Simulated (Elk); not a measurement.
# Collinear magnetic orders of TaCo2 with Elk, part 2 of 2

Does TaCo2 prefer parallel or opposed moments, or none?

Elk 11.2.3 (patched build); PBE; all-electron APW+lo, Dirac cores, scalar-relativistic bands.

So far. Step 2 (Start 1: ferro ++++): After 29 cycles the largest moment stands at 0.234 μB.

## (3) Order 2, typed as antiferro ++--

An opposed order shows whether the pairs that it reverses prefer unlike signs.

Input file elk.in:

```
tasks
  0

xctype
  20

rgkmax
  7.0

nempty
  8

swidth
  0.003

reducebf
  0.5

epsengy
  1e-05

maxscl
  100

lmaxi
  2

lmaxapw
  10

lmaxo
  8

spinpol
  .true.

sppath
  './'

avec
  0.00000000000 6.34003114812 6.34003114812
  6.34003114812 0.00000000000 6.34003114812
  6.34003114812 6.34003114812 0.00000000000

atoms
  2
  'Ta.in'
  2
  0.0000000000 0.0000000000 0.0000000000   0.000000 0.000000 0.000000
  0.2500000000 0.2500000000 0.2500000000   0.000000 0.000000 0.000000
  'Co.in'
  4
  0.6250000000 0.6250000000 0.6250000000   0.000000 0.000000 -0.150000
  0.1250000000 0.6250000000 0.6250000000   0.000000 0.000000 -0.150000
  0.6250000000 0.6250000000 0.1250000000   0.000000 0.000000 0.150000
  0.6250000000 0.1250000000 0.6250000000   0.000000 0.000000 0.150000

ngridk
  6 6 6
```

The run is started by

```console
OMP_NUM_THREADS=4 elk
```

Numbers of over 12 decimals in the logs are rounded to 6 here.

What it wrote:

```text
Warning(init1): few empty states an atom for a second variation :    8.000000000
 they are its basis, with spin, DFT+U, afieldc (12 by default), in Hartree-Fock and RDMFT; 30 and more for pressures
Info(gndstate): no moment of its own; a second start begins; STATE.OUT holds the state before
Info(gndstate): the second start gave no lower state; one of another order, or behind a
 stronger field, isn't excluded
Warning(gndstate): core states of species 2 leak from the muffin-tin :   0.1221005828E-02

--- INFO.OUT ---
┌─────────────────────────┐
│ Elk code version 11.2.3 │
└─────────────────────────┘

All units are atomic (Hartree, Bohr, etc.)

┌─────────────────────────────────────────────────┐
│ Ground-state run starting from atomic densities │
└─────────────────────────────────────────────────┘

Lattice vectors :
   0.000000000       6.340031148       6.340031148
   6.340031148       0.000000000       6.340031148
   6.340031148       6.340031148       0.000000000

Species : 1 (Ta)
 parameters loaded from : Ta.in
 name : tantalum
 nuclear charge    :   -73.00000000
 electronic charge :    73.00000000
 atomic mass :    329847.8435
 muffin-tin radius :    2.720314018
 number of radial points in muffin-tin :   1393
 inner part over the whole radius :   0.9888570425E-02
 number on inner part of muffin-tin    :    998
 approximate nuclear radius :   0.1005189763E-03
 number of mesh points to nuclear radius :    520
 atomic positions (lattice), magnetic fields (Cartesian) :
  1 :   0.37500000  0.37500000  0.37500000    0.00000000  0.00000000  0.00000000
  2 :  -0.37500000 -0.37500000 -0.37500000    0.00000000  0.00000000  0.00000000

Species : 2 (Co)
 parameters loaded from : Co.in
 name : cobalt
 nuclear charge    :   -27.00000000
 electronic charge :    27.00000000
 atomic mass :    107428.6517
 muffin-tin radius :    2.216539509
 number of radial points in muffin-tin :    993
 inner part over the whole radius :   0.9918252881E-02
 number on inner part of muffin-tin    :    699
 approximate nuclear radius :   0.7243775530E-04
 number of mesh points to nuclear radius :    335
 atomic positions (lattice), magnetic fields (Cartesian) :
  1 :   0.00000000  0.00000000  0.00000000    0.00000000  0.00000000 -0.15000000
  2 :   0.50000000  0.00000000  0.00000000    0.00000000  0.00000000 -0.15000000
  3 :   0.00000000  0.00000000  0.50000000    0.00000000  0.00000000  0.15000000
  4 :   0.00000000  0.50000000  0.00000000    0.00000000  0.00000000  0.15000000

Total number of atoms per unit cell :    6
Total muffin-tin volume :    351.1089675
 ratio of muffin-tin to unit cell volume :   0.6888707607

Spin treatment :
 spin-polarised
 global magnetic field (Cartesian) :    0.000000000       0.000000000       0.000000000
 collinear magnetisation in z-direction

Number of Bravais lattice symmetries :   48
Number of crystal symmetries         :   16
Crystal has inversion symmetry
Real symmetric eigensolver will be used

k-point grid :      6     6     6
k-point offset :    0.000000000       0.000000000       0.000000000
k-point set is reduced with full crystal symmetry group
Total number of k-points :       30

Muffin-tin radius times maximum |G+k| :    7.000000000
 using average radius
Maximum |G+k| for APW functions       :    2.935669814
Maximum (1/2)|G+k|²                   :    4.309078628
Maximum |G| for potential and density :    12.00000000
Constant for pseudocharge density :    8
 order of it for each species :   15  15
 order of it for pair densities of each species (exact exchange by exxq0 0: 17) :   13   8
Radial integration step length :    1

G-vector grid sizes :     35    35    35
Number of G-vectors :    14841

Maximum angular momentum used for
 APW functions            :   10
 outer part of muffin-tin :    8
 inner part of muffin-tin :    2

Number of empty states         :     48
Total number of valence states :    212
Total number of core states    :    140

Third-order local-orbitals added for an l without core states : T
Total number of local-orbitals :    156

Exchange-correlation functional :     20     0     0
 Perdew-Burke-Ernzerhof, Phys. Rev. Lett. 77, 3865 (1996)
 gradient requirement :    1
 generalised gradient approximation (GGA)

Smearing type :    3
 Fermi-Dirac
Smearing width :   0.3000000000E-02
Effective electronic temperature (K) :    947.3250744

Mixing type :    3
 Broyden mixing, J. Phys. A: Math. Gen. 17, L317 (1984)

Kohn-Sham potential initialised from atomic data

┌──────────────────────────────┐
│ Self-consistent loop started │
└──────────────────────────────┘

┌─────────────────┐
│ Loop number : 1 │
└─────────────────┘

Energies :
 Fermi                       :     0.264518
 sum of occupied eigenvalues :     -22341.093939849
 electron kinetic            :      40734.770003830
 core electron kinetic       :      39022.977288927
 Coulomb                     :     -76686.833569325
 Coulomb potential           :     -61944.967423234
 nuclear-nuclear             :     -4028.9581158902
 electron-nuclear            :     -83484.462302860
 Hartree                     :      10826.586849425
 Madelung                    :     -45714.349857708
 xc potential                :     -1130.6112746506
 xc effective B-field        :    -0.130992
 external B-field            :      0.000000
 exchange                    :     -860.50654006595
 correlation                 :     -13.983849441090
 electron entropic           :    -0.55713921550782E-02
 total energy                :     -36826.559526394
 (external B-field energy excluded from total)

Density of states at Fermi energy :    198.2187459
 (states/Hartree/unit cell)

Estimated indirect band gap :   0.2680491545E-03
 from k-point 30 to k-point 19
Estimated direct band gap   :   0.1137072478E-02
 at k-point 15

Charges :
 core                        :    140.0000000
 valence                     :    114.0000000
 interstitial                :    6.963087418
 muffin-tins (core leakage)
  species : 1 (Ta)
   atom 1                    :    70.45930891     (  0.2738693894E-07)
   atom 2                    :    70.45930891     (  0.2738693894E-07)
  species : 2 (Co)
   atom 1                    :    26.52957369     (  0.1266900579E-02)
   atom 2                    :    26.52957369     (  0.1266900579E-02)
   atom 3                    :    26.52957369     (  0.1266900579E-02)
   atom 4                    :    26.52957369     (  0.1266900579E-02)
 total in muffin-tins        :    247.0369126
 total calculated charge     :    253.9947152
 total charge                :    254.0000000
 error                       :   0.5284848270E-02

Moments :
 interstitial                :  -0.9260040959E-16
 muffin-tins
  species : 1 (Ta)
   atom 1                    :  -0.1425473938E-19
   atom 2                    :  -0.1425473938E-19
  species : 2 (Co)
   atom 1                    :    1.232905988
   atom 2                    :    1.232905988
   atom 3                    :   -1.232905988
   atom 4                    :   -1.232905988
 total in muffin-tins        :    0.000000000
 total moment                :  -0.9260040959E-16

[... earlier loops left out ...]

┌──────────────────┐
│ Loop number : 53 │
└──────────────────┘

Energies :
 Fermi                       :     0.402191
 sum of occupied eigenvalues :     -22321.570201427
 electron kinetic            :      40740.660960161
 core electron kinetic       :      39023.122520767
 Coulomb                     :     -76692.768118319
 Coulomb potential           :     -61921.065106572
 nuclear-nuclear             :     -4028.9581158902
 electron-nuclear            :     -83521.031111274
 Hartree                     :      10857.221108845
 Madelung                    :     -45732.235565033
 xc potential                :     -1141.1660550158
 xc effective B-field        :    -0.14185082571032E-11
 external B-field            :      0.000000
 exchange                    :     -860.03580449001
 correlation                 :     -13.995616870420
 electron entropic           :    -0.76258398460547E-02
 total energy                :     -36826.146205359
 (external B-field energy excluded from total)

Density of states at Fermi energy :    265.2132725
 (states/Hartree/unit cell)

Estimated indirect band gap :   0.2109407868E-02
 from k-point 29 to k-point 7
Estimated direct band gap   :   0.5060929275E-02
 at k-point 20

Charges :
 core                        :    140.0000000
 valence                     :    114.0000000
 interstitial                :    6.975792987
 muffin-tins (core leakage)
  species : 1 (Ta)
   atom 1                    :    71.55878423     ( -0.1162874241E-09)
   atom 2                    :    71.55878423     ( -0.1162874241E-09)
  species : 2 (Co)
   atom 1                    :    25.97665964     (  0.1221005828E-02)
   atom 2                    :    25.97665964     (  0.1221005828E-02)
   atom 3                    :    25.97665964     (  0.1221005828E-02)
   atom 4                    :    25.97665964     (  0.1221005828E-02)
 total in muffin-tins        :    247.0242070
 total calculated charge     :    253.9949626
 total charge                :    254.0000000
 error                       :   0.5037366726E-02

Moments :
 interstitial                :   0.4211265493E-21
 muffin-tins
  species : 1 (Ta)
   atom 1                    :   0.1642445364E-24
   atom 2                    :   0.1642445364E-24
  species : 2 (Co)
   atom 1                    :  -0.7954188969E-06
   atom 2                    :  -0.7954188969E-06
   atom 3                    :   0.7954188969E-06
   atom 4                    :   0.7954188969E-06
 total in muffin-tins        :    0.000000000
 total moment                :   0.4211265493E-21

┌──────────────────────────────┐
│ Self-consistent loop stopped │
└──────────────────────────────┘

Warning : core states of species 2 leak from the muffin-tin :   0.1221005828E-02

Wrote STATE.OUT
```

Wall time 31 min (4 threads of Arm Neoverse V1, shared host); peak memory 0.85 GiB.

The moments died away, and this build then starts once more from a stronger push, within the same count of loops. That gave no lower state.

The spin moment in the muffin-tin sphere vanishes on all atoms.

Read from the output:

```yaml
final_state: non-magnetic
```

It lies 0.237 meV a seeded atom over the first start.

## (4) Start 3: no spin polarisation

This run holds no moments, which gives a state to set the others against.

Input file elk.in:

```
tasks
  0

xctype
  20

rgkmax
  7.0

nempty
  8

swidth
  0.003

epsengy
  1e-05

maxscl
  100

lmaxi
  2

lmaxapw
  10

lmaxo
  8

sppath
  './'

avec
  0.00000000000 6.34003114812 6.34003114812
  6.34003114812 0.00000000000 6.34003114812
  6.34003114812 6.34003114812 0.00000000000

atoms
  2
  'Ta.in'
  2
  0.0000000000 0.0000000000 0.0000000000   0.000000 0.000000 0.000000
  0.2500000000 0.2500000000 0.2500000000   0.000000 0.000000 0.000000
  'Co.in'
  4
  0.6250000000 0.6250000000 0.6250000000   0.000000 0.000000 0.000000
  0.1250000000 0.6250000000 0.6250000000   0.000000 0.000000 0.000000
  0.6250000000 0.6250000000 0.1250000000   0.000000 0.000000 0.000000
  0.6250000000 0.1250000000 0.6250000000   0.000000 0.000000 0.000000

ngridk
  6 6 6
```

The run is started by

```console
OMP_NUM_THREADS=4 elk
```

What it wrote:

```text
Warning(gndstate): core states of species 2 leak from the muffin-tin :   0.1221005466E-02

--- INFO.OUT ---
┌─────────────────────────┐
│ Elk code version 11.2.3 │
└─────────────────────────┘

All units are atomic (Hartree, Bohr, etc.)

┌─────────────────────────────────────────────────┐
│ Ground-state run starting from atomic densities │
└─────────────────────────────────────────────────┘

Lattice vectors :
   0.000000000       6.340031148       6.340031148
   6.340031148       0.000000000       6.340031148
[...]
atom 2                    :    25.97666030     (  0.1221005466E-02)
   atom 3                    :    25.97666030     (  0.1221005466E-02)
   atom 4                    :    25.97666030     (  0.1221005466E-02)
 total in muffin-tins        :    247.0242161
 total calculated charge     :    253.9949867
 total charge                :    254.0000000
 error                       :   0.5013338257E-02

┌──────────────────────────────┐
│ Self-consistent loop stopped │
└──────────────────────────────┘

Warning : core states of species 2 leak from the muffin-tin :   0.1221005466E-02

Wrote STATE.OUT

[key lines of the parts left out:]
total energy                :     -36826.146189809
```

The job ended after 50 s (4 threads; peak memory 0.31 GiB).

Numbers from this step:

| Item | Value |
| --- | --- |
| density of states at the Fermi level | 9.746 states/eV/cell |
| final state | non-magnetic (no spin polarisation) |

It lies 0.342 meV a seeded atom over the first start.

## (5) A faulty input

An input with a fault is tried, to see how the program answers.

Input file elk.in:

```
tasks
  0

xctype
  20

rgkmax
  7.0

nempty
  8

swidth
  0.003

reducebf
  0.5

epsengy
  1e-05

maxscl
  100

lmaxi
  2

lmaxapw
  10

lmaxo
  8

spinpol
  .true.

mixtype
  0

beta0
  0.8

sppath
  './'

avec
  0.00000000000 6.34003114812 6.34003114812
  6.34003114812 0.00000000000 6.34003114812
  6.34003114812 6.34003114812 0.00000000000

atoms
  2
  'Ta.in'
  2
  0.0000000000 0.0000000000 0.0000000000   0.000000 0.000000 0.000000
  0.2500000000 0.2500000000 0.2500000000   0.000000 0.000000 0.000000
  'Co.in'
  4
  0.6250000000 0.6250000000 0.6250000000   0.000000 0.000000 -0.150000
  0.1250000000 0.6250000000 0.6250000000   0.000000 0.000000 -0.150000
  0.6250000000 0.6250000000 0.1250000000   0.000000 0.000000 -0.150000
  0.6250000000 0.1250000000 0.6250000000   0.000000 0.000000 -0.150000

ngridk
  6 6 6
```

The run is started by

```console
OMP_NUM_THREADS=4 elk
```

What it wrote:

```text
┌─────────────────────────┐
│ Elk code version 11.2.3 │
└─────────────────────────┘

All units are atomic (Hartree, Bohr, etc.)

┌─────────────────────────────────────────────────┐
│ Ground-state run starting from atomic densities │
└─────────────────────────────────────────────────┘

Lattice vectors :
   0.000000000       6.340031148       6.340031148
   6.340031148       0.000000000       6.340031148
   6.340031148       6.340031148       0.000000000

Species : 1 (Ta)
 muffin-tin radius :    2.720314018
 atomic positions (lattice), magnetic fields (Cartesian) :
  1 :   0.37500000  0.37500000  0.37500000    0.00000000  0.00000000  0.00000000
  2 :  -0.37500000 -0.37500000 -0.37500000    0.00000000  0.00000000  0.00000000

Species : 2 (Co)
 muffin-tin radius :    2.216539509
 atomic positions (lattice), magnetic fields (Cartesian) :
  1 :   0.00000000  0.00000000  0.00000000    0.00000000  0.00000000 -0.15000000
  2 :   0.50000000  0.00000000  0.00000000    0.00000000  0.00000000 -0.15000000
  3 :   0.00000000  0.00000000  0.50000000    0.00000000  0.00000000 -0.15000000
  4 :   0.00000000  0.50000000  0.00000000    0.00000000  0.00000000 -0.15000000

Total number of atoms per unit cell :    6
Total muffin-tin volume :    351.1089675
 ratio of muffin-tin to unit cell volume :   0.6888707607

Spin treatment :
 spin-polarised
 global magnetic field (Cartesian) :    0.000000000       0.000000000       0.000000000
 collinear magnetisation in z-direction

Number of Bravais lattice symmetries :   48
Number of crystal symmetries         :   48
Crystal has inversion symmetry
Real symmetric eigensolver will be used

k-point grid :      6     6     6
k-point offset :    0.000000000       0.000000000       0.000000000
k-point set is reduced with full crystal symmetry group
Total number of k-points :       16

Muffin-tin radius times maximum |G+k| :    7.000000000
 using average radius
Maximum |G+k| for APW functions       :    2.935669814
Maximum (1/2)|G+k|²                   :    4.309078628
Maximum |G| for potential and density :    12.00000000
Constant for pseudocharge density :    8
 order of it for each species :   15  15
 order of it for pair densities of each species (exact exchange by exxq0 0: 17) :   13   8
Radial integration step length :    1

G-vector grid sizes :     35    35    35
Number of G-vectors :    14841

Maximum angular momentum used for
 APW functions            :   10
 outer part of muffin-tin :    8

Number of empty states         :     48
Total number of valence states :    212
Total number of core states    :    140

Third-order local-orbitals added for an l without core states : T
Total number of local-orbitals :    156

Exchange-correlation functional :     20     0     0
 Perdew-Burke-Ernzerhof, Phys. Rev. Lett. 77, 3865 (1996)
 gradient requirement :    1
 generalised gradient approximation (GGA)

Smearing type :    3
 Fermi-Dirac
Smearing width :   0.3000000000E-02
Effective electronic temperature (K) :    947.3250744

Mixing type :    0
 Linear mixing

Kohn-Sham potential initialised from atomic data

┌──────────────────────────────┐
│ Self-consistent loop started │
└──────────────────────────────┘

[... earlier loops left out ...]

┌──────────────────┐
│ Loop number : 17 │
└──────────────────┘

[key lines of the parts left out:]
total energy                :     -37741.243334887
```

Run time: 5 min. Hardware: 4 threads; peak memory 0.8 GiB.

The run was cut off at its time limit.

The fault put into the input: linear mixing far too strong.

After 16 loops the RMS change of the potential stands at 6e+00 Ha, and it does not fall steadily.

Taking so much of each cycle's output makes the cycles overshoot; a small step or a mixer with history is the cure.

## (6) Energies of the orders

These are free energies at a smearing of 0.0816 eV, so its entropy term is in the differences. They are divided by the number of seeded atoms, so that cells of unlike size compare.

Orders:

```
               start    final state  typed order kept  energy over the lowest (meV a seeded atom)  largest sphere moment (μB)  net moment (μB a primitive cell)  DOS at the Fermi level (states/eV a primitive cell)  mesh matched  CPU time (s)
          ferro ++++  ferromagnetic               yes                                           0                      0.2338                            0.8587                                                9.127           yes          2124
      antiferro ++--   non-magnetic                no                                      0.2366                           0                                 0                                                9.746           yes          7199
no spin polarisation   non-magnetic                 -                                      0.3424                           0                                 0                                                9.746           yes         186.3
```

## (7) Outcome

| Property | Result |
| --- | --- |
| lowest state found | ferromagnetic (typed ferro ++++) |
| largest site moment | 0.234 μB |
| next state | non-magnetic, 0.237 meV a seeded atom higher |
| energy gained by spin polarisation | 0.342 meV a seeded atom |

The lowest state found is ferromagnetic, reached from the start ferro ++++, with moments up to 0.234 μB. The two lowest states lie so close that the mesh, the functional or spin–orbit coupling could swap them. Spin polarisation gains little. 1 start left the typed pattern (a sign turned or a seeded moment died), so such an energy belongs to the state reached, not the one typed. This is the lowest of 3 finished starts, no proof of the ground state.

[Logs and program files are shortened in this print: banners, set-up blocks, solver, clock and traceback lines can be left out without a mark of their own.]

[Logs are printed without paths, hosts, clocks, repeated set-up lines and the standing remarks that a program may print on its own settings, such as how far it seeks lower states.]

[Hosts, paths, dates, database ids (printed as entryN), source tags and the programs' standing remarks are cut or masked in the printed files.]

[Where a cell is said to come from a database of computed structures, the database is the Materials Project.]
